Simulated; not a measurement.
# What other settings do to the phonons of YbSn (P4/mmm)

Which inputs matter for the phonons of YbSn (P4/mmm), and which break the run?

Main program and level: unnamed code; DFT PBEsol, scalar-relativistic, plane waves, PAW.

## (1) The structure

The structure is tetragonal, space group P4/mmm (No. 123). Conventional cell: a = 3.387 Å, b = 3.387 Å, c = 4.380 Å, α = 90.00°, β = 90.00°, γ = 90.00°. Nearest to Yb lie 8 Sn at 3.25 Å and 4 Yb at 3.39 Å. Nearest to Sn lie 8 Yb at 3.25 Å and 4 Sn at 3.39 Å. Farther neighbours are not listed.

As a file:

```cif
data_structure
_symmetry_space_group_name_H-M 'P4/mmm'
_symmetry_Int_Tables_number 123
_cell_length_a 3.3870
_cell_length_b 3.3870
_cell_length_c 4.3801
_cell_angle_alpha 90.000
_cell_angle_beta 90.000
_cell_angle_gamma 90.000
_cell_volume 50.25
loop_
_atom_site_label
_atom_site_type_symbol
_atom_site_symmetry_multiplicity
_atom_site_Wyckoff_symbol
_atom_site_fract_x
_atom_site_fract_y
_atom_site_fract_z
_atom_site_occupancy
Yb1 Yb 1 d 0.50000 0.50000 0.50000 1
Sn1 Sn 1 a 0.00000 0.00000 0.00000 1
```

## (2) Zone-centre response

The cell comes from relaxations at this level that are not shown. The zone centre comes first: it holds the modes that light can see, as far as symmetry allows. No field response is asked, since the mesh shows no gap.

input.yaml reads:

```yaml
crystal:
  lattice:
    - [3.3869774034, 0.0, 0.0]
    - [0.0, 3.3869774034, 0.0]
    - [0.0, 0.0, 4.3800751451]
  atoms:
    - { symbol: Yb, position: [0.5, 0.5, 0.5] }
    - { symbol: Sn, position: [0.0, 0.0, 0.0] }
kpoints:
  mp_grid: { grid: [12, 12, 12] }
hamiltonian:
  xc: pbesol
scf:
  occupations: { method: methfessel_paxton, width: 0.2 }
output:
  eigenvalues: true
phonons:
  method: dfpt
```

Launch:

```sh
dft run input.yaml --threads 4 --pin off --max-ram 14336MiB --backend cpu --events-out ev --progress --plain --runs-dir out
```

Numbers of over 12 decimals in the logs are rounded to 6 here.

The log of the run:

```text
zone centre: on kpoints.mp_grid the ground state, and the responses unless they are solved on pairs of k-points, stand on 343 of the mesh's 1728 k-points, reduced under 8 symmetry operations, with k and −k counted as one. Each operation leaves every solved displacement unchanged or reverses it
Engine: dft, aarch64-unknown-linux-gnu
Pseudopotentials: kind: paw
Pseudopotential: Yb, paw, valence charge 24, recommended cutoff 420 eV (normal), Yb.paw
Pseudopotential: Sn, paw, valence charge 14, recommended cutoff 420 eV (normal), Sn.paw
Functional definition: PBEsol
  exchange = pbesol_x
  correlation = pbesol_c
Crystal: 2 atoms, lattice volume = 50.247 Å³
Basis set: ecut = 420 eV, 1011 PW (Γ), exchange–correlation on 48×48×60 points (8 copies of the dense FFT grid, shifted against one another)
Bands: 23, of which v1, the nominal top of the filled ones, is band 19 counted from 1 (18 counted from 0)
Symmetry: 16 space group operations
k-points: 343 of 1728 (irreducible under 8 space group operations)
Non-local potential: Yb, projectors of the file, l = 0: 3, l = 1: 2, l = 2: 2, l = 3: 3
Non-local potential: Sn, projectors of the file, l = 0: 2, l = 1: 2, l = 2: 2, l = 3: 2
PAW form: soft (Blöchl's): semilocal exchange-correlation on the pseudo side does not see the compensation charge
PAW frozen core: Yb, regenerated for the run's functional, and the local potential with it (the file was generated under x = pbe(κ = 0.804, μ = 0.219515), c = pbe(β = 0.066725))
PAW frozen core: Sn, regenerated for the run's functional, and the local potential with it (the file was generated under x = pbe(κ = 0.804, μ = 0.219515), c = pbe(β = 0.066725))
PAW one-centre angular grid: Yb, 590 points (default); XC on 64 Gauss nodes
PAW one-centre angular grid: Sn, 590 points (default); XC on 64 Gauss nodes
Initial density: superposition of atomic densities (chi_scale 0.1, normalization cell)
Initial wavefunctions: pseudopotential atomic-orbital guess
Functional: x = pbesol(κ = 0.804, μ = 0.123457), c = pbesol(β = 0.046)
SCF iter   1: F=—  HF=-19627.682770 eV  |F-HF|=—  |Δ(HF+E_count)|=         —  Δρ=2.05e-2  dr2=2.09e-1  ethr=3.10e-3  ⟨swp⟩=5.4  Hψ=32475  notcnv=0
preconditioner: auto → Kerker (q_TF=auto, 2.604 Å⁻¹)  [metal: Δε(μ)=0.008 eV  Ē_g=13.050 eV  σ=0.200 eV  W_gap=0.04  n_scr=14 (ndim 8)  ℏωp=31.4 eV  f_vac=0.000  D(μ)=6.65/eV (n_scr^D=98)]
SCF iter   2: F=—  HF=-19627.648954 eV  |F-HF|=—  |Δ(HF+E_count)|=   3.38e-2  S|Δr|=    0.00e0  Δρ=1.33e-2  dr2=8.82e-2  ethr=5.49e-4  ⟨swp⟩=2.4  Hψ=16723  notcnv=0
SCF iter   3: F=—  HF=-19627.653825 eV  |F-HF|=—  |Δ(HF+E_count)|=   4.87e-3  S|Δr|=    0.00e0  Δρ=7.31e-3  dr2=2.06e-2  ethr=2.32e-4  ⟨swp⟩=2.0  Hψ=13892  notcnv=0
SCF iter   4: F=—  HF=-19627.642553 eV  |F-HF|=—  |Δ(HF+E_count)|=   1.13e-2  S|Δr|=    0.00e0  Δρ=4.02e-3  dr2=5.99e-3  ethr=5.43e-5  ⟨swp⟩=2.2  Hψ=13484  notcnv=0
SCF iter   5: F=—  HF=-19627.641585 eV  |F-HF|=—  |Δ(HF+E_count)|=   9.69e-4  S|Δr|=    0.00e0  Δρ=1.99e-3  dr2=1.26e-3  ethr=1.58e-5  ⟨swp⟩=1.0  Hψ=10075  notcnv=0
SCF iter   6: F=—  HF=-19627.641732 eV  |F-HF|=—  |Δ(HF+E_count)|=   1.47e-4  S|Δr|=    0.00e0  Δρ=2.04e-3  dr2=8.07e-4  ethr=3.31e-6  ⟨swp⟩=2.2  Hψ=13785  notcnv=0
SCF iter   7: F=—  HF=-19627.641279 eV  |F-HF|=—  |Δ(HF+E_count)|=   4.52e-4  S|Δr|=    0.00e0  Δρ=4.82e-4  dr2=6.15e-5  ethr=2.12e-6  ⟨swp⟩=2.0  Hψ=11590  notcnv=0
SCF iter   8: F=—  HF=-19627.641267 eV  |F-HF|=—  |Δ(HF+E_count)|=   1.23e-5  S|Δr|=    0.00e0  Δρ=3.21e-4  dr2=2.64e-5  ethr=1.62e-7  ⟨swp⟩=1.9  Hψ=9785  notcnv=0
SCF iter   9: F=—  HF=-19627.641257 eV  |F-HF|=—  |Δ(HF+E_count)|=   1.03e-5  S|Δr|=    0.00e0  Δρ=4.65e-5  dr2=1.80e-6  ethr=6.94e-8  ⟨swp⟩=1.4  Hψ=8521  notcnv=0
SCF iter  10: F=—  HF=-19627.641256 eV  |F-HF|=—  |Δ(HF+E_count)|=   8.60e-7  S|Δr|=    0.00e0  Δρ=4.96e-5  dr2=8.51e-7  ethr=4.75e-9  ⟨swp⟩=2.2  Hψ=13528  notcnv=0
SCF iter  11: F=—  HF=-19627.641256 eV  |F-HF|=—  |Δ(HF+E_count)|=   1.87e-7  S|Δr|=    0.00e0  Δρ=1.50e-5  dr2=7.50e-8  ethr=2.24e-9  ⟨swp⟩=1.0  Hψ=7896  notcnv=0
SCF iter  12: F=—  HF=-19627.641256 eV  |F-HF|=—  |Δ(HF+E_count)|=   2.82e-8  S|Δr|=    0.00e0  Δρ=2.44e-6  dr2=3.85e-9  ethr=1.97e-10  ⟨swp⟩=2.4  Hψ=13381  notcnv=0
SCF iter  13: F=—  HF=-19627.641256 eV  |F-HF|=—  |Δ(HF+E_count)|=  8.69e-10  S|Δr|=    0.00e0  Δρ=1.18e-6  dr2=8.81e-10  ethr=1.01e-11  ⟨swp⟩=2.2  Hψ=12536  notcnv=0
SCF iter  14: F=—  HF=-19627.641256 eV  |F-HF|=—  |Δ(HF+E_count)|=  2.22e-10  S|Δr|=    0.00e0  Δρ=4.02e-7  dr2=8.42e-11  ethr=2.32e-12  ⟨swp⟩=2.3  Hψ=11929  notcnv=0
SCF iter  15: F=—  HF=-19627.641256 eV  |F-HF|=—  |Δ(HF+E_count)|=  1.82e-11  S|Δr|=    0.00e0  Δρ=1.70e-7  dr2=5.73e-12  ethr=1.00e-12  ⟨swp⟩=6.2  Hψ=47568  notcnv=0
SCF iter  16: F=-19627.641256 eV  HF=-19627.641256 eV  |F-HF|=0.00e0  |Δ(HF+E_count)|=  3.64e-12  S|Δr|=    0.00e0  Δρ=2.08e-8  dr2=1.43e-13  ethr=1.00e-12  ⟨swp⟩=6.0  Hψ=39807  notcnv=0
the search or the solves at the SCF's close seem to have found levels that the self-consistency loop had missed (the run counts 2). By its estimate they hold under 1e-12 electrons; where the run keeps them, the occupations were computed again with them
SCF 1 converged in 16 iterations: F = -19627.641256 eV  dr2 = 1.43e-13
  greatest PAW one-centre occupation: 0.997 electrons in one spin orbital (limit 2), on the Yb atom at site 0 (counted from 0), in its partial waves of l = 0
DFPT response loops at Γ: preconditioner auto → Kerker (q_TF=auto, 2.604 Å⁻¹) (partly filled bands, converged f_vac=0.000); β = 1.00, the filter's whole step (`scf.mixing.beta` (0.50) is not read by the response loops under this deck's `scf.mixing.preconditioner`; to damp them name `kerker` or `kerker_dos`, under which they read `scf.mixing.beta`, and type it under 1.00, their step now; both keys bind the ground state too); Broyden in place of MSR1
SCF converged after 16 iterations
Stability not checked: this state was not tested for a lower state beside it, because cold or Methfessel-Paxton smearing, or corrected tetrahedra, fill the levels in a way that the test cannot read (fill_not_monotonic; see scf.lower_state_search)
Free energy (F): -19627.641256 eV
Harris-Foulkes:  -19627.641256 eV  (|F-HF|=0.00e0)
Internal energy: -19627.760124 eV  (E = F + TS)
E sigma→0 (E₀):  -19627.670973 eV
Entropy (-TS):   0.118868 eV (59.434 meV/atom)
Fermi energy:    13.719345 eV
--- Per-component energies (eV) ---
  E_band       = 38.472476
  E_kinetic    = 548.059035
  E_local      = -6594.946030  (includes V_loc(G=0)·N_el)
  E_nonlocal   = 521.034395
  E_hartree    = 3053.770922
  E_xc         = -543.745510
  E_vxc        = -303.052044  (∫ρ·V_xc dr)
  E_paw        = -11301.633753  (= ΣΔE_a)
  E_vpaw       = -240.164707  (= ΣTr[D̂ρ^β])
  E_aug_tail   = 0.000002  (compensation charges beyond the density's cutoff)
  E_ewald      = -5311.713218
  E_core_change = 1.414034  (= ΣΔE_core)
  E_smearing   = 0.118868  (= −TS)
  E_closure    = 0.000000  (closes the sum)
  Σ components = -19627.641256   (vs F -19627.641256, Δ=0.00e0)
--- Band table (eV; the first three rows and the last of 343) ---
  k-point 0: bands = [... 15 lower, 13.4734, 13.4860, 13.4860, 13.8688, 14.3894, 17.4438, 17.4438, 18.8023]
  k-point 1: bands = [... 15 lower, 13.4740, 13.4891, 13.4891, 14.2527, 14.4045, 17.1835, 17.1835, 19.1495]
  k-point 2: bands = [... 15 lower, 13.4753, 13.4984, 13.4984, 14.4462, 14.9947, 16.7317, 16.7317, 19.8607]
  k-point 342: bands = [... 15 lower, 13.5002, 13.5127, 13.5127, 13.5406, 13.5562, 17.0336, 17.9406, 17.9406]
--- Phonons (Γ-DFPT): 4 representative perturbations + reference, on 343 of 1728 k-points (Σ response iterations 12) ---
  k mesh reduced under 8 symmetry operations, with k and −k counted as one. Each operation leaves every solved displacement unchanged or reverses it
  ASR residual: 1.939e-5 → 0.000e0 eV/Å²; symmetrization residual: 2.733e-5 eV/Å²
  ASR residual per site (eV/Å²): 1.67e-5 1.94e-5
  Γ frequencies (cm⁻¹): 0.00 0.00 0.00 101.12 101.12 133.29
  non-analytic LO–TO correction: not included (Born effective charges unavailable; polar crystals: no LO–TO splitting at Γ)
```

Run time: 56 s. Hardware: 4 threads of Arm Neoverse V1, shared host; peak memory 1.5 GiB.

The column dr2 measures how far the density is from self-consistency, as an energy; F and HF (Harris–Foulkes) agree once it is small.

Numbers from this step:

```yaml
volume_per_atom: 25.12 Å³
gap_on_the_k_mesh: 0 eV
sum_rule_residual_before_enforcement: 1.94e-5 eV/Å²
point_group: 4/mmm
highest_optical_mode_at_the_zone_centre_no_lo_to_term: 133.3 cm⁻¹
lowest_optical_zone_centre_mode: 101.1 cm⁻¹
```

Patterns of degenerate modes are one choice out of their space. The modes at Γ (shares of kinetic energy by element, %):

```
mode  frequency (cm⁻¹)  symmetry  Yb %  Sn %
   1               0.0  acoustic    59    41
   2               0.0  acoustic    59    41
   3               0.0  acoustic    59    41
   4             101.1        Eu    41    59
   5             101.1        Eu    41    59
   6             133.3       A2u    41    59
```

Displacements in mode 4 (101.1 cm⁻¹), the largest set to 1:
```
Yb1  0.00 -0.69  0.00
Sn2  0.00  1.00  0.00
```

Displacements in mode 6 (133.3 cm⁻¹), the largest set to 1:
```
Yb1  0.00  0.00 -0.69
Sn2  0.00  0.00  1.00
```

Before it was imposed, the acoustic sum rule was missed by 1.9e-5 eV/Å². Small misses are needed for a sound result but don't prove that mesh and cutoff are converged. The lowest optical mode is real, 101 cm⁻¹.

## (3) Phonons on a q mesh

Stability and thermal properties need the whole zone. Linear response on a 4×4×4 q mesh gives force constants as far as a supercell of that size would.

input.yaml, the sections that differ from step 2:

```yaml
phonons:
  method: dfpt
  qmesh: [4, 4, 4]
  temperatures: { t_max: 1000, t_step: 50 }
  qpath:
    path:
      - [[0.0, 0.0, 0.0], [0.0, 0.5, 0.0], [0.5, 0.5, 0.0], [0.0, 0.0, 0.0], [0.0, 0.0, 0.5], [0.0, 0.5, 0.5], [0.5, 0.5, 0.5], [0.0, 0.0, 0.5]]
      - [[0.0, 0.5, 0.0], [0.0, 0.5, 0.5]]
      - [[0.5, 0.5, 0.0], [0.5, 0.5, 0.5]]
    npoints: 10
# crystal, kpoints, hamiltonian, scf, output: as in step 2
```

The log of the run:

```text
[...]
Crystal: 2 atoms, lattice volume = 50.247 Å³
Basis set: ecut = 420 eV, 1011 PW (Γ), exchange–correlation on 48×48×60 points (8 copies of the dense FFT grid, shifted against one another)
Bands: 23, of which v1, the nominal top of the filled ones, is band 19 counted from 1 (18 counted from 0)
Symmetry: 16 space group operations
k-points: 196 of 1728
[...]
SCF iter   1: F=—  HF=-19627.682781 eV  |F-HF|=—  |Δ(HF+E_count)|=         —  Δρ=2.05e-2  dr2=2.09e-1  ethr=3.10e-3  ⟨swp⟩=5.4  Hψ=18479  notcnv=0
[...]
SCF iter  15: F=-19627.641256 eV  HF=-19627.641256 eV  |F-HF|=0.00e0  |Δ(HF+E_count)|=  3.27e-11  S|Δr|=    0.00e0  Δρ=9.65e-8  dr2=2.94e-12  ethr=1.00e-12  ⟨swp⟩=6.2  Hψ=27698  notcnv=0
[...]
SCF 1 converged in 15 iterations: F = -19627.641256 eV  dr2 = 2.94e-12
[...]
iter 1 solved again at ethr=9.30e-8 eV; its pass at ethr=3.10e-3 eV (dr2=3.53e-5 eV) is discarded
SCF iter   1: F=—  HF=-19627.641256 eV  |F-HF|=—  |Δ(HF+E_count)|=         —  Δρ=2.61e-6  dr2=2.68e-9  ethr=9.30e-8  ⟨swp⟩=4.1  Hψ=35902  notcnv=0
eigensolver tolerance schedule: the retry pair's looser diagonalisation over-reported the residual by 13178.75 of it (diagonalisation noise at 0.65 of the residual, at the tolerance the schedule requests for it); recorded, not acted on — ethr = c·dr2/N_el stays at c = 1.0e-1
[...]
SCF iter   2: F=—  HF=-19627.641256 eV  |F-HF|=—  |Δ(HF+E_count)|=   3.61e-7  S|Δr|=    0.00e0  Δρ=3.07e-6  dr2=1.51e-9  ethr=7.05e-12  ⟨swp⟩=3.9  Hψ=13360  notcnv=0
[...]
SCF iter   7: F=-19627.641256 eV  HF=-19627.641256 eV  |F-HF|=0.00e0  |Δ(HF+E_count)|=  7.28e-12  S|Δr|=    0.00e0  Δρ=7.66e-8  dr2=2.75e-12  ethr=1.00e-12  ⟨swp⟩=2.3  Hψ=13707  notcnv=0
SCF 2 converged in 7 iterations: F = -19627.641256 eV  dr2 = 2.75e-12
phonons: the bands overlap, so this run is a metal and interpolates without the dipole-dipole term. If the crystal is really an insulator or semiconductor, its LO-TO splitting is missing
NSCF: frozen V_eff on 196 k-points
[...]
DFPT response loops at q = (0, 0, 0) (fractional): preconditioner auto → Kerker (q_TF=auto, 2.604 Å⁻¹) (partly filled bands, converged f_vac=0.000); β = 1.00, the filter's whole step (`scf.mixing.beta` (0.50) is not read by the response loops under this deck's `scf.mixing.preconditioner`; to damp them name `kerker` or `kerker_dos`, under which they read `scf.mixing.beta`, and type it under 1.00, their step now; both keys bind the ground state too); Broyden in place of MSR1
[...]
SCF converged after 15 iterations
[...]
Free energy (F): -19627.641256 eV
[...]
Internal energy: -19627.760124 eV  (E = F + TS)
E sigma→0 (E₀):  -19627.670973 eV
Entropy (-TS):   0.118868 eV (59.434 meV/atom)
Fermi energy:    13.719344 eV
[...]
--- Band table (eV; the first three rows and the last of 196) ---
  k-point 0: bands = [... 15 lower, 13.4734, 13.4860, 13.4860, 13.8688, 14.3894, 17.4438, 17.4438, 18.8023]
  k-point 1: bands = [... 15 lower, 13.4740, 13.4891, 13.4891, 14.2527, 14.4045, 17.1835, 17.1835, 19.1495]
  k-point 2: bands = [... 15 lower, 13.4753, 13.4984, 13.4984, 14.4462, 14.9947, 16.7317, 16.7317, 19.8607]
  k-point 195: bands = [... 15 lower, 13.5002, 13.5127, 13.5127, 13.5406, 13.5562, 17.0336, 17.9406, 17.9406]
--- Phonons (Γ-DFPT): 4 representative perturbations + reference (Σ response iterations 12) ---
  ASR residual: 6.308e-5 → 0.000e0 eV/Å²; symmetrization residual: 2.720e-5 eV/Å²
  ASR residual per site (eV/Å²): 6.31e-5 1.20e-5
  Γ frequencies (cm⁻¹): 0.00 0.00 0.00 101.12 101.12 133.29
--- Phonons (arbitrary-q DFPT): 18 irreducible q on the 4×4×4 mesh ---
  q = [0.0000, 0.0000, 0.0000] (star 1, of the zone-centre solve; hermiticity 1.18e-5, symmetrization 2.37e-12): -0.00 0.00 0.00 101.12 101.12 133.29
  q = [0.0000, 0.0000, 0.2500] (star 2, 4 solved perturbations in 1848 linear systems a pass and spin channel, the states on 588 of 1728 k-point pairs; hermiticity 1.05e-5, symmetrization 4.85e-12): 37.74 37.74 55.78 93.60 93.60 130.06
[...]
q = [0.0000, 0.2500, 0.0000] (star 4, 6 solved perturbations on 588 of 1728 k-point pairs; hermiticity 1.06e-5, symmetrization 1.72e-13): 38.21 47.64 65.54 93.23 104.70 123.32
[...]
sum rule: each row above includes the acoustic sum rule's correction from the zone centre's row sums; it moved no ω² by more than (0.31 cm⁻¹)²
  mesh force constants: q→R imaginary residual 2.80e-18; ASR residual 6.308e-5 → 0.000e0 eV/Å²; symmetrization residual 8.882e-16 eV/Å²
  interpolated dispersion: 93 rows × 6 modes
  density of states and harmonic sums: on the 20×20×16 q-mesh, interpolated from the force constants of a 4×4×4 supercell (no non-analytic term)
  largest difference from the sums on the solved wave vectors: F 2.42e-2 eV, S 3.05e-5 and C_V 6.30e-6 eV/K
  zero-point energy: 0.032093 eV/cell   skipped modes (ω ≤ 0): 9, of them read as no rigid motion or as one in doubt: 6 (4.687e-3 modes/cell left out, lowest -16.55 cm⁻¹)   left out of the sums: 8.59e-4 of the cell's modes: C_V's classical limit lies that fraction below 3 k_B per atom; for a crystal, a wire or a layer, F and S can be off by more, and a phonons.interpolated_qmesh denser along its periods is the remedy for the sampling
```

Elapsed: 29 min, on 4 threads; peak memory 5.1 GiB; 1.9 h of CPU time.

This step gave:

| Property | Result |
| --- | --- |
| sum-rule residual before enforcement | 6.31e-5 eV/Å² |
| lowest frequency on the path | -16.55 cm⁻¹ |
| highest frequency on the path or at a solved wavevector | 139.2 cm⁻¹ |
| lowest mode on the q mesh (acoustic modes at Γ apart) | -16.55 cm⁻¹ |

Frequencies (cm⁻¹) solved at each irreducible wavevector; negative means imaginary. Frequencies by wavevector, by row:

```
q in reciprocal lattice units  star  mode 1  mode 2  mode 3  mode 4  mode 5  mode 6
                        0 0 0     1       0       0       0   101.1   101.1   133.3
                     0 0 0.25     2    37.7    37.7    55.8    93.6    93.6   130.1
                     0 0 -0.5     1    63.5    63.5    77.7    77.7    85.9   118.1
                     0 0.25 0     4    38.2    47.6    65.5    93.2   104.7   123.3
                  0 0.25 0.25     8    39.8    45.2    81.8    88.4    99.3   130.8
                  0 0.25 -0.5     4    47.1    56.4    70.7      80   114.5   128.9
                     0 -0.5 0     2      57    70.7    82.9    97.4   101.2   110.9
                  0 -0.5 0.25     4    44.1      54    82.6    87.9   117.9     130
                  0 -0.5 -0.5     2   -16.6      50      79    82.7   128.3   139.2
                  0.25 0.25 0     4    53.4    57.3      80    95.3   113.7   119.1
               0.25 0.25 0.25     8    54.5    63.2    73.6   105.5     106   127.3
               0.25 0.25 -0.5     4    46.7    67.1    79.7    91.2   116.1   130.8
                  0.25 -0.5 0     4    57.5    70.4    77.9   111.8   112.2   115.2
               0.25 -0.5 0.25     8    50.2      76    79.2   104.2   115.5   127.3
               0.25 -0.5 -0.5     4    44.9    76.6    85.1    94.5   118.7   133.7
                  -0.5 -0.5 0     1    60.7    60.7    69.8   111.6   125.6   125.6
               -0.5 -0.5 0.25     2    71.3    71.3      74   115.5   115.5   122.6
               -0.5 -0.5 -0.5     1    76.2    89.8    89.8      97      97   129.1
```

Symmetry leaves 18 wavevectors to solve. The lowest mode among them, the acoustic zeros apart, lies at q = (0, -0.5, -0.5) and is imaginary, 16.6i cm⁻¹, so the energy falls along it.

[end of part 1 of 2]

[Logs are printed without paths, hosts, clocks, repeated set-up lines and the standing remarks that a program may print on its own settings, such as how far it seeks lower states.]

[Hosts, paths, dates, database ids (printed as entryN), source tags and the programs' standing remarks are cut or masked in the printed files.]
